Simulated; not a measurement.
## The energy per atom of NaLaF4 (P1)

The cell holds 18 atoms: 3 Na, 3 La and 12 F. Cell: a = 6.155 Å, b = 7.205 Å, c = 7.220 Å, α = 63.4°, β = 64.8°, γ = 64.8°.

```
method                                                        : plane-wave PAW DFT, PBEsol; relaxation of a reference phase for chemical potentials; PAW set soft_1
program                                                       : unnamed code
settings                                                      : cutoff 420 eV, 5×5×5 k-mesh, smearing width 0.01 eV, PAW set soft 1
cost                                                          : 1 run, 3.6 min in all on 4 threads of Arm Neoverse V2, shared host (the runs of this entry)
formation energy from Na (bcc), La (dhcp) and F (F2 molecule) : -3.693 eV/atom
volume per atom, start and end                                : 13.74 and 13.78 Å³
cell vectors at the end, lengths                              : 6.155, 7.205, 7.220 Å
```

The cell grew by 0.3 % in volume. From the first step to the last the energy fell by 0.023 eV, across changes of basis, and the largest move was 0.05 Å (F11).

[Logs are printed without paths, hosts, clocks, repeated set-up lines and the standing remarks that a program may print on its own settings, such as how far it seeks lower states.]

[Hosts, paths, dates, database ids (printed as entryN), source tags and the programs' standing remarks are cut or masked in the printed files.]
